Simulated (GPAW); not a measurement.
LiBr (Fm-3m), treated twice.

```xyz
2
Lattice="0.0000 2.7507 2.7507 2.7506 0.0000 2.7506 2.7506 2.7507 0.0000" Properties=species:S:1:pos:R:3 pbc="T T T"
Li    0.0000    0.0000    0.0000
Br    2.7506    2.7507    2.7506
```

The cell and positions come from the Crystallography Open Database and are kept as given unless a step says otherwise.

The first (GPAW, one-shot HSE06 on PBE, PAW, 6×6×6 mesh, static) moved the gap on the mesh from 4.94 eV to 6.04 eV.

Q: What gap does the second give (GPAW, one-shot PBE0 on PBE, PAW, 6×6×6 mesh, static)?

6.82 eV, that is +0.78 eV from the first. A hybrid holds a fixed share of exchange, and no screening is computed.

Measured cost of this study's runs, whether or not they are used above (GPAW, LiBr, 2 atoms, cutoff 600 eV), all on 8 MPI ranks of AMD EPYC 7B13 (Zen 3), shared host:

| run | level | k-mesh | wall time |
| --- | --- | --- | --- |
| SCF | PBE | 8×8×8 | 5.6 s |
| hybrid levels | HSE06 on PBE | 6×6×6 | 4.7 s |
| hybrid levels | PBE0 on PBE | 6×6×6 | 4.8 s |

Each time is that of one step. Some steps read the files of earlier runs, which need not all be listed here.

[Paths, hosts, dates, memory and timing lines, banners, echoed tables and standing remarks are left out of the program output.]

[Logs are printed without paths, hosts, clocks, repeated set-up lines and the standing remarks that a program may print on its own settings, such as how far it seeks lower states.]

[Runs of the session that timed out or met a known fault of the program may be left out.]

[Hosts, paths, dates, database ids (printed as entryN), source tags and the programs' standing remarks are cut or masked in the printed files.]
